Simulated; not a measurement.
Consider GdAlNi4, space group Cmmm.

```
Gd Al Ni
1.0
     2.49861   -4.19507    0.00000
     2.49861    4.19507    0.00000
     0.00000    0.00000    3.98583
Gd Al Ni
1 1 4
Direct
  0.50000 0.50000 0.00000
  0.00000 0.00000 0.50000
  0.16832 0.83168 0.00000
  0.83168 0.16832 0.00000
  0.00000 0.50000 0.50000
  0.50000 0.00000 0.50000
```

Level of theory: PBEsol with U = 6 eV on Gd f; plane-wave spin-polarised DFT, collinear, default PAW files, self-consistent single point. Run with cutoff 420 eV, 10×10×12 k-mesh, Fermi-Dirac occupations, smearing width 0.1 eV, search for lower states off, initial order ferro +++++, supercell matrix ([1, 0, 0], [0, 1, 0], [0, 0, 1]), start orbitals atoms, PAW set soft 2, starting moments 7 0 1 1 1 1 μB. The run is spin-polarised. Functional: PBEsol with U = 6 eV on Gd f. The cell is a computed entry of a database, at its computed volume; whether it is the phase that this substance takes at low temperature was not checked, so the results belong to this structure alone. The program's own search for lower states was off in the run that this rests on. The 4f shell is half filled, so it carries no orbital moment to first order.

**Question.** What does the calculation give for the site moment?

By Hund's rule a half-filled 4f shell holds seven parallel spins, so Gd carries about 7 μB. The site moments add up to 6.86 μB, near the cell's 7.11 μB; the rest lies between the atoms. Symmetry leaves 4 kinds of site among the 6 atoms, and equivalent atoms carry values of equal size. Of the site moment by atom, the largest in size is 7.03 μB, on Gd1.

Site moment by atom:

```csv
atom,site moment (μB)
Gd1,7.03
Al2,0.00
Ni3,-0.04
Ni4,-0.04
Ni5,-0.05
Ni6,-0.05
```

Run time: 69 s on 4 threads of Arm Neoverse V2, shared host (SCF, PBEsol+U, spin-polarised, GdAlNi4, 6 atoms, k-mesh 10×10×12, cutoff 420 eV).

[Logs and program files are shortened in this print: banners, set-up blocks, solver, clock and traceback lines can be left out without a mark of their own.]

[Logs are printed without paths, hosts, clocks, repeated set-up lines and the standing remarks that a program may print on its own settings, such as how far it seeks lower states.]

[Hosts, paths, dates, database ids (printed as entryN), source tags and the programs' standing remarks are cut or masked in the printed files.]

[Where a cell is said to come from a database of computed structures, the database is the Materials Project.]
